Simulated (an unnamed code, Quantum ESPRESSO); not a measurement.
## MgS (Niningerite): converging a phonon run

Aim: how the phonons of MgS (Niningerite) move with one setting, and at what cost.

Main program and level: Quantum ESPRESSO 7.5; DFT PBE, scalar-relativistic, plane waves, PseudoDojo norm-conserving pseudopotentials.

**1. The structure**

Symmetry: Fm-3m, No. 225, cubic system. The conventional cell has a = 5.203 Å, b = 5.203 Å, c = 5.203 Å, α = 90.00°, β = 90.00°, γ = 90.00°. Nearest to Mg lie 6 S at 2.60 Å. Nearest to S lie 6 Mg at 2.60 Å. Farther neighbours and most contacts between anions are not listed.

As a file:

```cif
data_structure
_symmetry_space_group_name_H-M 'P 1'
_symmetry_Int_Tables_number 1
_cell_length_a 3.6793
_cell_length_b 3.6793
_cell_length_c 3.6793
_cell_angle_alpha 60.000
_cell_angle_beta 60.000
_cell_angle_gamma 60.000
_cell_volume 35.22
loop_
_atom_site_label
_atom_site_type_symbol
_atom_site_fract_x
_atom_site_fract_y
_atom_site_fract_z
_atom_site_occupancy
Mg1 Mg 0.00000 0.00000 0.00000 1
S2 S 0.50000 0.50000 0.50000 1
```

**2. A probe with smearing**

Before anything dear is run, a loose run with smearing shows whether this is a metal and how far the cell is from rest.

probe.in

```
&CONTROL
  calculation = 'scf'
  prefix      = 'x'
  outdir      = './tmp'
  pseudo_dir  = './pseudo'
  tprnfor     = .true.
  tstress     = .true.
  verbosity   = 'high'
/
&SYSTEM
  ibrav       = 2
  celldm(1)   = 9.83281194
  nat         = 2
  ntyp        = 2
  ecutwfc     = 84.0
  occupations = 'smearing'
  smearing    = 'gaussian'
  degauss     = 0.01
/
&ELECTRONS
  conv_thr         = 1.0d-07
  mixing_beta      = 0.7
  electron_maxstep = 100
/
ATOMIC_SPECIES
 Mg     24.3050  Mg.upf
 S      32.0600  S.upf
ATOMIC_POSITIONS crystal
 Mg     0.000000000   0.000000000   0.000000000
 S      0.500000000   0.500000000   0.500000000
K_POINTS automatic
 6 6 6 0 0 0
```

Command:

```sh
$ OMP_NUM_THREADS=1 mpirun -n 2 pw.x -nk 2 -in probe.in > probe.out
```

Output:

```text
[banners, grids, parts of the stress and lines that vanish by symmetry left out]
Program PWSCF v.7.5
     bravais-lattice index     =            2
     lattice parameter (alat)  =       9.8328  a.u.
[...]
kinetic-energy cutoff     =      84.0000  Ry
     charge density cutoff     =     336.0000  Ry
     scf convergence threshold =      1.0E-07
[...]
Exchange-correlation= PBE
                           (   1   4   3   4   0   0   0)
[...]
48 Sym. Ops., with inversion, found
[...]
(     0          1          0      )
                  (     0          0          1      )
[...]
(  0.0000000  1.0000000  0.0000000 )
                  (  0.0000000  0.0000000  1.0000000 )
[...]
(     1          0         -1      )
                  (     0          0         -1      )
[...]
(  0.0000000 -1.0000000  0.0000000 )
[...]
(     0          1         -1      )
                  (     0          1          0      )
[...]
( -1.0000000  0.0000000  0.0000000 )
                  (  0.0000000  1.0000000  0.0000000 )
[...]
number of k points=    16  Gaussian smearing, width (Ry)=  0.0100
[...]
End of self-consistent calculation
[...]
the Fermi energy is     8.3369 ev
!    total energy              =    -141.01039496 Ry
[...]
convergence has been achieved in   6 iterations
[...]
atom    1 type  1   force =     0.00000000    0.00000000    0.00000000
     atom    2 type  2   force =     0.00000000    0.00000000    0.00000000
[...]
Total force =     0.000000     Total SCF correction =     0.000000
[...]
total   stress  (Ry/bohr**3)                   (kbar)     P=       12.48
[...]
XML data file, charge density, pseudopotentials, collected wavefunctions

   JOB DONE.
```

Elapsed: 9.4 s, on 2 MPI ranks of Arm Neoverse N1, shared host; 19 s of CPU time.

Numbers from this step:

```
volume per atom   : 17.61 Å³
pressure          : 1.248 GPa
gap on the k-mesh : 2.783 eV
```

A gap of 2.8 eV opens on this mesh, so the crystal is taken as an insulator; the start stands at 1.2 GPa.

**3. Relaxation**

Frequencies change by per cents with a per cent of volume, so the structure is first brought to rest at this level of theory.

relax.in

```
&CONTROL
  calculation   = 'vc-relax'
  prefix        = 'x'
  outdir        = './tmp'
  pseudo_dir    = './pseudo'
  tprnfor       = .true.
  tstress       = .true.
  forc_conv_thr = 2.0d-05
  etot_conv_thr = 1.0d-07
  nstep         = 40
/
&SYSTEM
  ibrav       = 2
  celldm(1)   = 9.83281194
  nat         = 2
  ntyp        = 2
  ecutwfc     = 84.0
  occupations = 'fixed'
  nbnd        = 10
/
&ELECTRONS
  conv_thr         = 1.0d-11
  mixing_beta      = 0.7
  electron_maxstep = 100
/
&IONS
/
&CELL
  press_conv_thr = 0.2
/
ATOMIC_SPECIES
 Mg     24.3050  Mg.upf
 S      32.0600  S.upf
ATOMIC_POSITIONS crystal
 Mg     0.000000000   0.000000000   0.000000000
 S      0.500000000   0.500000000   0.500000000
K_POINTS automatic
 6 6 6 0 0 0
```

Command:

```sh
$ OMP_NUM_THREADS=1 mpirun -n 2 pw.x -nk 2 -in relax.in > relax.out
```

Output:

```text
[banners, grids, parts of the stress and lines that vanish by symmetry left out]
[banner, memory and clock lines left out]
Program PWSCF v.7.5

[...]
kinetic-energy cutoff     =      84.0000  Ry
     charge density cutoff     =     336.0000  Ry
     scf convergence threshold =      1.0E-11
[...]
energy convergence thresh.=      1.0E-07
     force convergence thresh. =      2.0E-05
     press convergence thresh. =      2.0E-01
     Exchange-correlation= PBE
                           (   1   4   3   4   0   0   0)
[...]
48 Sym. Ops., with inversion, found
[...]
number of k points=    16
[...]
End of self-consistent calculation
[...]
highest occupied, lowest unoccupied level (ev):     6.3684    9.1519
!    total energy              =    -141.01039497 Ry
[...]
convergence has been achieved in  10 iterations
[...]
atom    1 type  1   force =    -0.00000000   -0.00000000    0.00000000
     atom    2 type  2   force =    -0.00000000   -0.00000000    0.00000000
     Total force =     0.000000     Total SCF correction =     0.000000
[...]
total   stress  (Ry/bohr**3)                   (kbar)     P=       12.43
[...]
number of bfgs steps    =   0
[...]
CELL_PARAMETERS (alat=  9.83281194)
[...]
ATOMIC_POSITIONS (crystal)
Mg               0.0000000000       -0.0000000000       -0.0000000000
S                0.5000000000        0.5000000000        0.5000000000
[...]
New effective cutoffs (rho, wfc):  333.41   83.62
[...]
End of self-consistent calculation
[...]
highest occupied, lowest unoccupied level (ev):     6.2956    9.0656
!    total energy              =    -141.01049696 Ry
[...]
convergence has been achieved in   5 iterations
[...]
atom    1 type  1   force =    -0.00000000    0.00000000   -0.00000000
     atom    2 type  2   force =     0.00000000    0.00000000    0.00000000
     Total force =     0.000000     Total SCF correction =     0.000000
[...]
total   stress  (Ry/bohr**3)                   (kbar)     P=        7.46
[...]
number of bfgs steps    =   1
[...]
CELL_PARAMETERS (alat=  9.83281194)
[...]
ATOMIC_POSITIONS (crystal)
Mg              -0.0000000000       -0.0000000000        0.0000000000
S                0.5000000000        0.5000000000        0.5000000000
[...]
New effective cutoffs (rho, wfc):  331.87   83.24
[...]
End of self-consistent calculation
[...]
highest occupied, lowest unoccupied level (ev):     6.2164    8.9713
!    total energy              =    -141.01055126 Ry
[...]
convergence has been achieved in   7 iterations
[...]
atom    1 type  1   force =     0.00000000   -0.00000000   -0.00000000
     atom    2 type  2   force =    -0.00000000    0.00000000    0.00000000
     Total force =     0.000000     Total SCF correction =     0.000000
[...]
total   stress  (Ry/bohr**3)                   (kbar)     P=        2.14
[...]
number of bfgs steps    =   2
[...]
CELL_PARAMETERS (alat=  9.83281194)
[...]
ATOMIC_POSITIONS (crystal)
[...]
New effective cutoffs (rho, wfc):  331.25   83.08
[...]
End of self-consistent calculation
[...]
highest occupied, lowest unoccupied level (ev):     6.1845    8.9333
!    total energy              =    -141.01055626 Ry
[...]
convergence has been achieved in   6 iterations
[...]
atom    1 type  1   force =     0.00000000    0.00000000   -0.00000000
     atom    2 type  2   force =     0.00000000    0.00000000    0.00000000
     Total force =     0.000000     Total SCF correction =     0.000000
[...]
total   stress  (Ry/bohr**3)                   (kbar)     P=        0.03
[...]
number of bfgs steps    =   3
[...]
small trust_radius: resetting bfgs history
[...]
CELL_PARAMETERS (alat=  9.83281194)
[...]
ATOMIC_POSITIONS (crystal)
[...]
New effective cutoffs (rho, wfc):  331.25   83.08
[...]
End of self-consistent calculation
[...]
highest occupied, lowest unoccupied level (ev):     6.1843    8.9331
!    total energy              =    -141.01055626 Ry
[...]
convergence has been achieved in   3 iterations
[...]
atom    1 type  1   force =    -0.00000000   -0.00000000   -0.00000000
     atom    2 type  2   force =    -0.00000000   -0.00000000    0.00000000
     Total force =     0.000000     Total SCF correction =     0.000000
[...]
total   stress  (Ry/bohr**3)                   (kbar)     P=        0.02
[...]
bfgs converged in   5 scf cycles and   4 bfgs steps
[...]
End of BFGS Geometry Optimization
     Final enthalpy           =    -141.0105562628 Ry
     File ./tmp/x.bfgs deleted, as requested
[...]
CELL_PARAMETERS (alat=  9.83281194)
[...]
ATOMIC_POSITIONS (crystal)
Mg              -0.0000000000       -0.0000000000        0.0000000000
S                0.5000000000        0.5000000000        0.5000000000
[...]
Final scf calculation at the relaxed structure.
[...]
kinetic-energy cutoff     =      84.0000  Ry
     charge density cutoff     =     336.0000  Ry
     scf convergence threshold =      1.0E-13
[...]
press convergence thresh. =      2.0E-01
     Exchange-correlation= PBE
                           (   1   4   3   4   0   0   0)
[...]
48 Sym. Ops., with inversion, found
[...]
number of k points=    16
[...]
End of self-consistent calculation
[...]
highest occupied, lowest unoccupied level (ev):     6.1843    8.9331
!    total energy              =    -141.01056239 Ry
[...]
convergence has been achieved in  12 iterations
[...]
atom    1 type  1   force =    -0.00000000   -0.00000000    0.00000000
     atom    2 type  2   force =     0.00000000    0.00000000   -0.00000000
     Total force =     0.000000     Total SCF correction =     0.000000
[...]
total   stress  (Ry/bohr**3)                   (kbar)     P=        0.12
[...]
XML data file, charge density, pseudopotentials, collected wavefunctions
```

The job ended after 50 s (2 MPI ranks).

Step by step:

| step | energy less that of the first step (eV) | largest force (eV/Å) | pressure (GPa) | volume (Å³) |
| --- | --- | --- | --- | --- |
| 1 | 0.0000 | 0.0000 | 1.24 | 35.22 |
| 2 | -0.0014 | 0.0000 | 0.75 | 35.44 |
| 3 | -0.0021 | 0.0000 | 0.21 | 35.69 |
| 4 | -0.0022 | 0.0000 | 0.00 | 35.79 |
| 5 | -0.0022 | 0.0000 | 0.00 | 35.79 |
| 6 | -0.0023 | 0.0000 | 0.01 | 35.79 |

| conventional cell, symmetrised | before | after | change |
| --- | --- | --- | --- |
| a (Å) | 5.203 | 5.231 | +0.5 % |
| b (Å) | 5.203 | 5.231 | +0.5 % |
| c (Å) | 5.203 | 5.231 | +0.5 % |
| volume (Å³/atom) | 17.61 | 17.90 | +1.6 % |

The relaxed structure:

```cif
data_structure
_symmetry_space_group_name_H-M 'P 1'
_symmetry_Int_Tables_number 1
_cell_length_a 3.6991
_cell_length_b 3.6991
_cell_length_c 3.6991
_cell_angle_alpha 60.000
_cell_angle_beta 60.000
_cell_angle_gamma 60.000
_cell_volume 35.79
loop_
_atom_site_label
_atom_site_type_symbol
_atom_site_fract_x
_atom_site_fract_y
_atom_site_fract_z
_atom_site_occupancy
Mg1 Mg 0.00000 0.00000 0.00000 1
S2 S 0.50000 0.50000 0.50000 1
```

The last row of the table of steps is pw.x's closing run on a basis chosen anew for the final cell, so its energy can jump.

Read from the output:

```
volume per atom   : 17.90 Å³
pressure          : 0.01200 GPa
gap on the k-mesh : 2.749 eV
```

The volume changes by +1.6 % from the cell with which this run began.

**4. Ground state**

The response is built on this ground state, so it is converged far tighter than an energy would need. With a gap, occupations are fixed, which also allows the response to an electric field.

scf.in

```
&CONTROL
  calculation = 'scf'
  prefix      = 'x'
  outdir      = './tmp'
  pseudo_dir  = './pseudo'
  tprnfor     = .true.
  tstress     = .true.
/
&SYSTEM
  ibrav       = 2
  celldm(1)   = 9.88576446
  nat         = 2
  ntyp        = 2
  ecutwfc     = 84.0
  occupations = 'fixed'
  nbnd        = 10
/
&ELECTRONS
  conv_thr         = 1.0d-12
  mixing_beta      = 0.7
  electron_maxstep = 100
/
ATOMIC_SPECIES
 Mg     24.3050  Mg.upf
 S      32.0600  S.upf
ATOMIC_POSITIONS crystal
 Mg     0.000000000   0.000000000   0.000000000
 S      0.500000000   0.500000000   0.500000000
K_POINTS automatic
 8 8 8 0 0 0
```

Command:

```sh
$ OMP_NUM_THREADS=1 mpirun -n 2 pw.x -nk 2 -in scf.in > scf.out
```

Output:

```text
[banners, grids, parts of the stress and lines that vanish by symmetry left out]
[banner, memory and clock lines left out]
Program PWSCF v.7.5

[...]
kinetic-energy cutoff     =      84.0000  Ry
     charge density cutoff     =     336.0000  Ry
     scf convergence threshold =      1.0E-12
[...]
Exchange-correlation= PBE
                           (   1   4   3   4   0   0   0)
[...]
48 Sym. Ops., with inversion, found
[...]
number of k points=    29
[...]
End of self-consistent calculation
[...]
highest occupied, lowest unoccupied level (ev):     6.1820    8.9328
!    total energy              =    -141.01075015 Ry
[...]
convergence has been achieved in  10 iterations
[...]
atom    1 type  1   force =    -0.00000000    0.00000000    0.00000000
     atom    2 type  2   force =     0.00000000    0.00000000    0.00000000
     Total force =     0.000000     Total SCF correction =     0.000000
[...]
total   stress  (Ry/bohr**3)                   (kbar)     P=       -0.10
[...]
XML data file, charge density, pseudopotentials, collected wavefunctions
```

Run time: 21 s. Hardware: 2 MPI ranks; 42 s of CPU time.

Numbers from this step:

* pressure: -0.01 GPa
* gap on the k-mesh: 2.751 eV

The cell stands at -0.01 GPa, close enough for phonons.

(Continued in part 2 of 5.)

[Host names and launcher messages were left out of these logs when they were recorded.]

[Logs are printed without paths, hosts, clocks, repeated set-up lines and the standing remarks that a program may print on its own settings, such as how far it seeks lower states.]

[Hosts, paths, dates, database ids (printed as entryN), source tags and the programs' standing remarks are cut or masked in the printed files.]
